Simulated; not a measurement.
# Calculated records

Dielectric function and optical constants of NbPC (model structure). It takes space group P4/nmm (No. 129, tetragonal). Conventional cell: a = 3.213 Å, b = 3.213 Å, c = 7.106 Å, α = 90.00°, β = 90.00°, γ = 90.00°. Nearest to Nb lie 4 C at 2.29 Å and 5 P at 2.57 to 2.65 Å. Nearest to P lie 5 Nb at 2.57 to 2.65 Å and 4 P at 2.70 Å. Nearest to C lie 4 C at 2.27 Å and 4 Nb at 2.29 Å. Farther neighbours are not listed. The calculation used DFT, PBE, plane-wave PAW, default files, scalar-relativistic, independent-particle optical response without local fields (and 2 further levels or steps), with response mesh 10×10×5, line width 0.15 eV, carrier damping 0.03 eV, cutoff 420 eV, Fermi-Dirac occupations, smearing width 0.1 eV, geometry relaxed in one of its runs. The gap on the path is 0 eV. The main peak of the optical conductivity above 1 eV, first axis is 5.11 eV and the Drude plasma energy, first axis is 4.15 eV. It took 3 runs, 3.2 min in all on 2 threads of Arm Neoverse V1, shared host (the runs of this entry). At this level (PBE, independent particles) NbPC is a metal with a Drude plasma energy of 4.2 eV along x, 4.2 eV along y and 3.0 eV along z; it reflects 52 % at 550 nm for E ∥ x. The cell grew by 7.2 % in volume. The structure was built from a prototype and need not be the compound's stable phase. The program's warnings: optics on partly filled bands. The Fermi-Dirac width of 0.1 eV acts as an electron temperature of 1200 K in the carriers' term. In the base run ε includes the program's bounded estimate of what the bands above those summed add. Along x the bare Drude plasma energy is 4.2 eV; Re ε first rises through zero at 0.88 eV, far lower, because interband transitions screen the carriers. Im ε is 13 there, so the loss peak at that energy is weak.

[Hosts, paths, dates, database ids (printed as entryN), source tags and the programs' standing remarks are cut or masked in the printed files.]
